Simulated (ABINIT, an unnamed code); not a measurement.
# A GW chain in ABINIT: AlHO2 (Pmn2_1), part 2 of 3

How does a plane-wave GW calculation on AlHO2 (Pmn2_1) run from the first input to the gap?

ABINIT 10.8.3; LDA and many-body steps on it, plane waves. Known limits of the many-body steps: not at the basis limit; coarse k mesh.

So far. Step 2 (Ground state): The gap is direct, at Γ.

## Step 3: Bands along the symmetry lines

Level of this step: DFT, LDA, plane waves, norm-conserving pseudopotentials (ABINIT).

Levels along a band path, at the cheap level, show where the edges lie and whether the meshes to come will hold them.

run.abi reads:

```
acell 3*1.0 Angstrom
rprim 
  2.832030000000 0.000000000000 0.000000000000
  0.000000000000 4.224170000000 0.000000000000
  0.000000000000 0.000000000000 4.712470000000
ntypat 3
znucl 13 1 8
natom 8
typat 1 1 2 2 3 3 3 3
xred 
  0.000000000000 0.725100000000 -0.000000000000
  0.500000000000 0.274900000000 0.500000000000
  0.000000000000 0.800200000000 0.483400000000
  0.500000000000 0.199800000000 0.983400000000
  0.000000000000 0.501300000000 0.656000000000
  0.500000000000 0.498700000000 0.156000000000
  0.000000000000 0.000800000000 0.353000000000
  0.500000000000 0.999200000000 0.853000000000
pp_dirpath "pseudos"
pseudos "Al.upf, H.upf, O.upf"
ecut 36
iscf -2
irdden 1
kptopt 0
nkpt 52
kpt 
  0.00000000 0.00000000 0.00000000
  0.12500000 0.00000000 0.00000000
  0.25000000 0.00000000 0.00000000
  0.37500000 0.00000000 0.00000000
  0.50000000 0.00000000 0.00000000
  0.50000000 0.12500000 0.00000000
  0.50000000 0.25000000 0.00000000
  0.50000000 0.37500000 0.00000000
  0.50000000 0.50000000 0.00000000
  0.37500000 0.50000000 0.00000000
  0.25000000 0.50000000 0.00000000
  0.12500000 0.50000000 0.00000000
  0.00000000 0.50000000 0.00000000
  0.00000000 0.37500000 0.00000000
  0.00000000 0.25000000 0.00000000
  0.00000000 0.12500000 0.00000000
  0.00000000 0.00000000 0.00000000
  0.00000000 0.00000000 0.12500000
  0.00000000 0.00000000 0.25000000
  0.00000000 0.00000000 0.37500000
  0.00000000 0.00000000 0.50000000
  0.12500000 0.00000000 0.50000000
  0.25000000 0.00000000 0.50000000
  0.37500000 0.00000000 0.50000000
  0.50000000 0.00000000 0.50000000
  0.50000000 0.12500000 0.50000000
  0.50000000 0.25000000 0.50000000
  0.50000000 0.37500000 0.50000000
  0.50000000 0.50000000 0.50000000
  0.37500000 0.50000000 0.50000000
  0.25000000 0.50000000 0.50000000
  0.12500000 0.50000000 0.50000000
  0.00000000 0.50000000 0.50000000
  0.00000000 0.37500000 0.50000000
  0.00000000 0.25000000 0.50000000
  0.00000000 0.12500000 0.50000000
  0.00000000 0.00000000 0.50000000
  0.50000000 0.00000000 0.00000000
  0.50000000 0.00000000 0.12500000
  0.50000000 0.00000000 0.25000000
  0.50000000 0.00000000 0.37500000
  0.50000000 0.00000000 0.50000000
  0.00000000 0.50000000 0.00000000
  0.00000000 0.50000000 0.12500000
  0.00000000 0.50000000 0.25000000
  0.00000000 0.50000000 0.37500000
  0.00000000 0.50000000 0.50000000
  0.50000000 0.50000000 0.00000000
  0.50000000 0.50000000 0.12500000
  0.50000000 0.50000000 0.25000000
  0.50000000 0.50000000 0.37500000
  0.50000000 0.50000000 0.50000000
istwfk *1
nband 23
nbdbuf 2
tolwfr 1e-08
nstep 40
prtwf 0
prtvol 0
indata_prefix "in"
outdata_prefix "out"
tmpdata_prefix "tmp"
```

The run is started by

```sh
> OMP_NUM_THREADS=1 mpirun -n 4 abinit run.abi > log
```

Numbers of over 12 decimals in the logs are rounded to 6 here.

What it wrote:

```text
.Version 10.8.3 of ABINIT. v10.8.2 released Aug 2026.

 Symmetries : space group Pm n 2_1 (# 31); Bravais oP (primitive ortho.)
[... echo of the input left out ...]
== DATASET  1 ==================================================================
-   mpi_nproc: 4, omp_nthreads: 1 (-1 if OMP is not activated)

--- !DatasetInfo
iteration_state: {dtset: 1, }
dimensions: {natom: 8, nkpt: 52, mband: 23, nsppol: 1, nspinor: 1, nspden: 1, mpw: 3952, }
cutoff_energies: {ecut:  36.0, pawecutdg:  -1.0, }
electrons: {nelect:   3.20000000E+01, charge:   0.00000000E+00, occopt:   1.00000000E+00, tsmear:   1.00000000E-02, }

 Real(R)+Recip(G) space primitive vectors, cartesian coordinates (Bohr,Bohr^-1):
 R(1)=  5.3517611  0.0000000  0.0000000  G(1)=  0.1868544  0.0000000  0.0000000
 R(2)=  0.0000000  7.9825244  0.0000000  G(2)=  0.0000000  0.1252737  0.0000000
 R(3)=  0.0000000  0.0000000  8.9052777  G(3)=  0.0000000  0.0000000  0.1122930
 Unit cell volume ucvol=  3.8043848E+02 bohr^3
 Angles (23,13,12)=  9.00000000E+01  9.00000000E+01  9.00000000E+01 degrees

 getcut: wavevector=  0.0000  0.0000  0.0000  ngfft=  30  45  50
         ecut(hartree)=     36.000   => boxcut(ratio)=   2.04078

--- Pseudopotential description ------------------------------------------------
- Al Generated using ONCVPSP code by D. R. Hamann
- 13.00000   3.00000  180309                  znucl, zion, pspdat
12 -1012 2 -1 1854                            pspcod,pspxc,lmax,lloc,mmax
     nproj     2     2     2
  pspatm : epsatm=    0.57439143
         --- l  ekb(1:nproj) -->
             0    5.725870    0.726131
             1    6.190420    0.914022
             2   -4.229503   -0.925599
 pspatm: atomic psp has been read  and splines computed

- H Generated using ONCVPSP code by D. R. Hamann
-  1.00000   1.00000  180309                  znucl, zion, pspdat
12 -1012 1 -1 1180                            pspcod,pspxc,lmax,lloc,mmax
     nproj     2     1     0
  pspatm : epsatm=    0.35439867
         --- l  ekb(1:nproj) -->
[...]
1   -0.275071
 pspatm: atomic psp has been read  and splines computed

- O Generated using ONCVPSP code by D. R. Hamann
-  8.00000   6.00000  201201                  znucl, zion, pspdat
12 -1012 2 -1 926                             pspcod,pspxc,lmax,lloc,mmax
     nproj     2     2     1
  pspatm : epsatm=    6.27558587
         --- l  ekb(1:nproj) -->
[...]
2   -1.033686
 pspatm: atomic psp has been read  and splines computed

--------------------------------------------------------------------------------

================================================================================
 prteigrs : about to open file out_EIG
 Non-SCF case, kpt    1 (  0.00000  0.00000  0.00000), residuals and eigenvalues=
  5.66E-09  5.35E-09  3.07E-09  2.77E-09  4.85E-09  7.35E-09  2.34E-09  8.71E-09
[...]
5.2998E-01  5.2998E-01  6.1476E-01  6.1476E-01  6.6369E-01

--- !ResultsGS
iteration_state: {dtset: 1, }
comment   : Summary of ground state results
lattice_vectors:
- [  5.3517611,   0.0000000,   0.0000000, ]
- [  0.0000000,   7.9825244,   0.0000000, ]
- [  0.0000000,   0.0000000,   8.9052777, ]
lattice_lengths: [   5.35176,    7.98252,    8.90528, ]
lattice_angles: [ 90.000,  90.000,  90.000, ] # degrees, (23, 13, 12)
lattice_volume:   3.8043848E+02
convergence: {deltae:  0.000E+00, res2:  0.000E+00, residm:  9.977E-09, diffor:  0.000E+00, }
etotal    :  -7.23046767E+01
entropy   :   0.00000000E+00
fermie    :   1.64908941E-01
cartesian_stress_tensor: null
pressure_GPa: null
xred      :
- [  0.0000E+00,   7.2510E-01,   0.0000E+00, Al]
- [  5.0000E-01,   2.7490E-01,   5.0000E-01, Al]
- [  0.0000E+00,   8.0020E-01,   4.8340E-01,  H]
- [  5.0000E-01,   1.9980E-01,   9.8340E-01,  H]
- [  0.0000E+00,   5.0130E-01,   6.5600E-01,  O]
- [  5.0000E-01,   4.9870E-01,   1.5600E-01,  O]
- [  0.0000E+00,   8.0000E-04,   3.5300E-01,  O]
- [  5.0000E-01,   9.9920E-01,   8.5300E-01,  O]
cartesian_forces: null
force_length_stats: {min: null, max: null, mean: null, }

 Integrated electronic density in atomic spheres:
 ------------------------------------------------
 Atom  Sphere_radius  Integrated_density
[...]
================================================================================

 ----iterations are completed or convergence reached----

 Mean square residual over all n,k,spin=   55.383E-10; max=  99.769E-10
 reduced coordinates (array xred) for    8 atoms
[...]
0.000000000000      0.000800000000      0.353000000000
       0.500000000000      0.999200000000      0.853000000000

 cartesian coordinates (angstrom) at end:
    1      0.000000     3.062946     0.000000
    2      1.416015     1.161224     2.356235
    3      0.000000     3.380181     2.278008
[...]
7      0.000000     0.00337934     1.663502
    8      1.416015     4.220791     4.019737
 length scales=  1.889726125908  1.889726125908  1.889726125908 bohr
              =  1.000000000000  1.000000000000  1.000000000000 angstroms
 prteigrs : about to open file out_EIG
 Eigenvalues (hartree) for nkpt=  52  k points:
 kpt#   1, nband= 23, wtk=  1.00000, kpt=  0.0000  0.0000  0.0000 (reduced coord)
[...]
kpt#   2, nband= 23, wtk=  1.00000, kpt=  0.1250  0.0000  0.0000 (reduced coord)
[...]
kpt#   3, nband= 23, wtk=  1.00000, kpt=  0.2500  0.0000  0.0000 (reduced coord)
[...]
kpt#  51, nband= 23, wtk=  1.00000, kpt=  0.5000  0.5000  0.3750 (reduced coord)
[...]
0.51606    0.51606    0.53554    0.53554    0.61837    0.61837    0.66653
 kpt#  52, nband= 23, wtk=  1.00000, kpt=  0.5000  0.5000  0.5000 (reduced coord)
  -0.48575   -0.48575   -0.43443   -0.43443   -0.07793   -0.07793   -0.06828   -0.06828
   0.05084    0.05084    0.08933    0.08933    0.09176    0.09176    0.13710    0.13710
   0.51064    0.51064    0.52998    0.52998    0.61476    0.61476    0.66369

== END DATASET(S) ==============================================================
================================================================================

 -outvars: echo values of variables after computation  --------
            nband          23
             nkpt          52
          spgroup          31
 [... the other variables as echoed above ...]

 Calculation completed.
```

Numbers from this step:

```yaml
gap: 6.012 eV
k_of_the_valence_top: 0, 0, 0
k_of_the_conduction_bottom: 0, 0, 0
least_direct_gap: 6.012 eV
```

The gap is 6.012 eV, as in the run before at this level.

The electronic bands at the labelled points (eV, zero at the top of the highest filled band):

| point | band 13 | band 14 | band 15 | band 16 | band 17 | band 18 | band 19 | band 20 |
| --- | --- | --- | --- | --- | --- | --- | --- | --- |
| Γ | -1.03 | -0.58 | -0.22 | 0.00 | 6.01 | 8.97 | 9.11 | 10.57 |
| halfway | -2.29 | -1.80 | -0.51 | -0.47 | 8.05 | 10.43 | 11.19 | 11.23 |
| X | -2.29 | -2.29 | -1.19 | -1.19 | 10.57 | 10.57 | 10.96 | 10.96 |
| halfway | -2.29 | -2.29 | -0.73 | -0.73 | 10.61 | 10.61 | 11.18 | 11.18 |
| S | -1.68 | -1.68 | -0.61 | -0.61 | 10.61 | 10.61 | 11.18 | 11.18 |
| halfway | -1.47 | -1.37 | -1.16 | -0.18 | 9.63 | 10.06 | 10.39 | 10.71 |
| Y | -1.44 | -0.98 | -0.74 | -0.06 | 8.23 | 8.66 | 8.95 | 9.05 |
| halfway | -1.30 | -1.08 | -0.64 | -0.06 | 7.02 | 8.88 | 9.32 | 9.36 |
| Γ | -1.03 | -0.58 | -0.22 | 0.00 | 6.01 | 8.97 | 9.11 | 10.57 |
| halfway | -0.94 | -0.78 | -0.58 | -0.41 | 6.92 | 9.29 | 9.94 | 10.35 |
| Z | -0.93 | -0.93 | -0.73 | -0.73 | 8.59 | 8.59 | 10.79 | 10.79 |
| halfway | -1.51 | -1.51 | -0.77 | -0.77 | 9.60 | 9.60 | 11.24 | 11.24 |
| U | -1.67 | -1.67 | -0.66 | -0.66 | 9.76 | 9.76 | 9.98 | 9.98 |
| halfway | -1.50 | -1.50 | -0.67 | -0.67 | 8.98 | 8.98 | 10.18 | 10.18 |
| R | -1.99 | -1.99 | -0.76 | -0.76 | 9.41 | 9.41 | 9.93 | 9.93 |
| halfway | -1.87 | -1.87 | -0.79 | -0.79 | 9.92 | 9.92 | 10.34 | 10.34 |
| T | -1.30 | -1.30 | -1.05 | -1.05 | 9.37 | 9.37 | 9.65 | 9.65 |
| halfway | -0.93 | -0.93 | -0.79 | -0.79 | 8.67 | 8.67 | 10.86 | 10.86 |
| Z | -0.93 | -0.93 | -0.73 | -0.73 | 8.59 | 8.59 | 10.79 | 10.79 |
| jump to X | -2.29 | -2.29 | -1.19 | -1.19 | 10.57 | 10.57 | 10.96 | 10.96 |
| halfway | -1.80 | -1.80 | -1.00 | -1.00 | 10.30 | 10.30 | 10.61 | 10.61 |
| U | -1.67 | -1.67 | -0.66 | -0.66 | 9.76 | 9.76 | 9.98 | 9.98 |
| jump to Y | -1.44 | -0.98 | -0.74 | -0.06 | 8.23 | 8.66 | 8.95 | 9.05 |
| halfway | -1.38 | -1.14 | -0.91 | -0.45 | 8.69 | 9.14 | 9.25 | 9.28 |
| T | -1.30 | -1.30 | -1.05 | -1.05 | 9.37 | 9.37 | 9.65 | 9.65 |
| jump to S | -1.68 | -1.68 | -0.61 | -0.61 | 10.61 | 10.61 | 11.18 | 11.18 |

## Step 4: Empty states on the mesh, 4×2×2 mesh, 47 bands

The sums over transitions need many empty states on a uniform mesh; this step solves for them.

run.abi reads:

```
acell 3*1.0 Angstrom
rprim 
  2.832030000000 0.000000000000 0.000000000000
  0.000000000000 4.224170000000 0.000000000000
  0.000000000000 0.000000000000 4.712470000000
ntypat 3
znucl 13 1 8
natom 8
typat 1 1 2 2 3 3 3 3
xred 
  0.000000000000 0.725100000000 -0.000000000000
  0.500000000000 0.274900000000 0.500000000000
  0.000000000000 0.800200000000 0.483400000000
  0.500000000000 0.199800000000 0.983400000000
  0.000000000000 0.501300000000 0.656000000000
  0.500000000000 0.498700000000 0.156000000000
  0.000000000000 0.000800000000 0.353000000000
  0.500000000000 0.999200000000 0.853000000000
pp_dirpath "pseudos"
pseudos "Al.upf, H.upf, O.upf"
ecut 36
ngkpt 4 2 2
nshiftk 1
shiftk 0 0 0
kptopt 1
chksymbreak 0
iscf -2
irdden 1
istwfk *1
nband 47
nbdbuf 4
tolwfr 1e-09
nstep 60
prtvol 0
indata_prefix "in"
outdata_prefix "out"
tmpdata_prefix "tmp"
```

What it wrote:

```text
.Version 10.8.3 of ABINIT. v10.8.2 released Aug 2026.

 Symmetries : space group Pm n 2_1 (# 31); Bravais oP (primitive ortho.)
[... echo of the input left out ...]
== DATASET  1 ==================================================================
-   mpi_nproc: 4, omp_nthreads: 1 (-1 if OMP is not activated)

--- !DatasetInfo
iteration_state: {dtset: 1, }
dimensions: {natom: 8, nkpt: 12, mband: 47, nsppol: 1, nspinor: 1, nspden: 1, mpw: 3944, }
cutoff_energies: {ecut:  36.0, pawecutdg:  -1.0, }
electrons: {nelect:   3.20000000E+01, charge:   0.00000000E+00, occopt:   1.00000000E+00, tsmear:   1.00000000E-02, }

 Real(R)+Recip(G) space primitive vectors, cartesian coordinates (Bohr,Bohr^-1):
 R(1)=  5.3517611  0.0000000  0.0000000  G(1)=  0.1868544  0.0000000  0.0000000
 R(2)=  0.0000000  7.9825244  0.0000000  G(2)=  0.0000000  0.1252737  0.0000000
 R(3)=  0.0000000  0.0000000  8.9052777  G(3)=  0.0000000  0.0000000  0.1122930
 Unit cell volume ucvol=  3.8043848E+02 bohr^3
 Angles (23,13,12)=  9.00000000E+01  9.00000000E+01  9.00000000E+01 degrees

 getcut: wavevector=  0.0000  0.0000  0.0000  ngfft=  30  45  50
         ecut(hartree)=     36.000   => boxcut(ratio)=   2.04078

--- Pseudopotential description ------------------------------------------------
- Al Generated using ONCVPSP code by D. R. Hamann
- 13.00000   3.00000  180309                  znucl, zion, pspdat
12 -1012 2 -1 1854                            pspcod,pspxc,lmax,lloc,mmax
     nproj     2     2     2
  pspatm : epsatm=    0.57439143
         --- l  ekb(1:nproj) -->
             0    5.725870    0.726131
             1    6.190420    0.914022
             2   -4.229503   -0.925599
 pspatm: atomic psp has been read  and splines computed

- H Generated using ONCVPSP code by D. R. Hamann
-  1.00000   1.00000  180309                  znucl, zion, pspdat
12 -1012 1 -1 1180                            pspcod,pspxc,lmax,lloc,mmax
     nproj     2     1     0
  pspatm : epsatm=    0.35439867
         --- l  ekb(1:nproj) -->
[...]
1   -0.275071
 pspatm: atomic psp has been read  and splines computed

- O Generated using ONCVPSP code by D. R. Hamann
-  8.00000   6.00000  201201                  znucl, zion, pspdat
12 -1012 2 -1 926                             pspcod,pspxc,lmax,lloc,mmax
     nproj     2     2     1
  pspatm : epsatm=    6.27558587
         --- l  ekb(1:nproj) -->
[...]
2   -1.033686
 pspatm: atomic psp has been read  and splines computed

--------------------------------------------------------------------------------

================================================================================
 prteigrs : about to open file out_EIG
 Non-SCF case, kpt    1 (  0.00000  0.00000  0.00000), residuals and eigenvalues=
  4.55E-10  9.15E-10  7.14E-10  4.61E-10  7.55E-10  3.44E-10  4.04E-10  2.41E-10
[...]
1.2696E-01  1.4371E-01  1.5673E-01  1.6491E-01  3.8583E-01  4.9446E-01
  4.9970E-01  5.5338E-01  5.8117E-01  6.4705E-01  6.8660E-01  7.0172E-01
  7.1394E-01  7.4503E-01  7.5130E-01  8.0647E-01  8.2992E-01  8.5848E-01
  8.7668E-01  8.7909E-01  8.8007E-01  9.2782E-01  1.0171E+00  1.0375E+00
  1.0456E+00  1.0665E+00  1.0735E+00  1.1309E+00  1.1319E+00  1.1527E+00
  1.2274E+00  1.2290E+00  1.2772E+00  1.3061E+00  1.4021E+00
 prteigrs : prtvol=0 or 1, do not print more k-points.

--- !ResultsGS
iteration_state: {dtset: 1, }
comment   : Summary of ground state results
lattice_vectors:
- [  5.3517611,   0.0000000,   0.0000000, ]
- [  0.0000000,   7.9825244,   0.0000000, ]
- [  0.0000000,   0.0000000,   8.9052777, ]
lattice_lengths: [   5.35176,    7.98252,    8.90528, ]
lattice_angles: [ 90.000,  90.000,  90.000, ] # degrees, (23, 13, 12)
lattice_volume:   3.8043848E+02
convergence: {deltae:  0.000E+00, res2:  0.000E+00, residm:  9.954E-10, diffor:  0.000E+00, }
etotal    :  -7.23046767E+01
entropy   :   0.00000000E+00
fermie    :   1.64908941E-01
cartesian_stress_tensor: null
pressure_GPa: null
xred      :
- [  0.0000E+00,   7.2510E-01,   0.0000E+00, Al]
- [  5.0000E-01,   2.7490E-01,   5.0000E-01, Al]
- [  0.0000E+00,   8.0020E-01,   4.8340E-01,  H]
- [  5.0000E-01,   1.9980E-01,   9.8340E-01,  H]
- [  0.0000E+00,   5.0130E-01,   6.5600E-01,  O]
- [  5.0000E-01,   4.9870E-01,   1.5600E-01,  O]
- [  0.0000E+00,   8.0000E-04,   3.5300E-01,  O]
- [  5.0000E-01,   9.9920E-01,   8.5300E-01,  O]
cartesian_forces: null
force_length_stats: {min: null, max: null, mean: null, }

 Integrated electronic density in atomic spheres:
 ------------------------------------------------
 Atom  Sphere_radius  Integrated_density
[...]
================================================================================

 ----iterations are completed or convergence reached----

 Mean square residual over all n,k,spin=   43.736E-11; max=  99.542E-11
 reduced coordinates (array xred) for    8 atoms
[...]
0.000000000000      0.000800000000      0.353000000000
       0.500000000000      0.999200000000      0.853000000000

 cartesian coordinates (angstrom) at end:
    1      0.000000     3.062946     0.000000
    2      1.416015     1.161224     2.356235
    3      0.000000     3.380181     2.278008
[...]
7      0.000000     0.00337934     1.663502
    8      1.416015     4.220791     4.019737
 length scales=  1.889726125908  1.889726125908  1.889726125908 bohr
              =  1.000000000000  1.000000000000  1.000000000000 angstroms
 prteigrs : about to open file out_EIG
 Eigenvalues (hartree) for nkpt=  12  k points:
 kpt#   1, nband= 47, wtk=  0.06250, kpt=  0.0000  0.0000  0.0000 (reduced coord)
[...]
0.71394    0.74503    0.75130    0.80647    0.82992    0.85848    0.87668    0.87909
   0.88007    0.92782    1.01715    1.03747    1.04562    1.06650    1.07348    1.13094
   1.13187    1.15272    1.22743    1.22900    1.27722    1.30605    1.40209
 prteigrs : prtvol=0 or 1, do not print more k-points.

== END DATASET(S) ==============================================================
================================================================================

 -outvars: echo values of variables after computation  --------
            nband          47
             nkpt          12
          spgroup          31
 [... the other variables as echoed above ...]

 Calculation completed.
```

Numbers from this step:

```yaml
gap: 6.012 eV
k_of_the_valence_top: 0, 0, 0
k_of_the_conduction_bottom: 0, 0, 0
least_direct_gap: 6.012 eV
k_points_computed: 12
lowest_point_of_the_top_converged_band_above_the_valence_top: 28.56 eV
```

On this mesh the gap is 6.012 eV.

(Part 2 of 3 ends here.)

[Paths, hosts, dates, memory and timing lines, banners, echoed tables and standing remarks are left out of the program output.]

[Logs are printed without paths, hosts, clocks, repeated set-up lines and the standing remarks that a program may print on its own settings, such as how far it seeks lower states.]

[Runs of the session that timed out or met a known fault of the program may be left out.]

[Hosts, paths, dates, database ids (printed as entryN), source tags and the programs' standing remarks are cut or masked in the printed files.]

[G0W0 gaps are taken among the corrected bands and points alone; a level outside them can change the order at an edge.]

[Where the unnamed code stands beside ABINIT at settings called matched, ABINIT's density can come from a denser mesh and the files from another edition; pairs whose starting gaps differed by over 0.03 eV were left out, so agreement reads better than it is.]
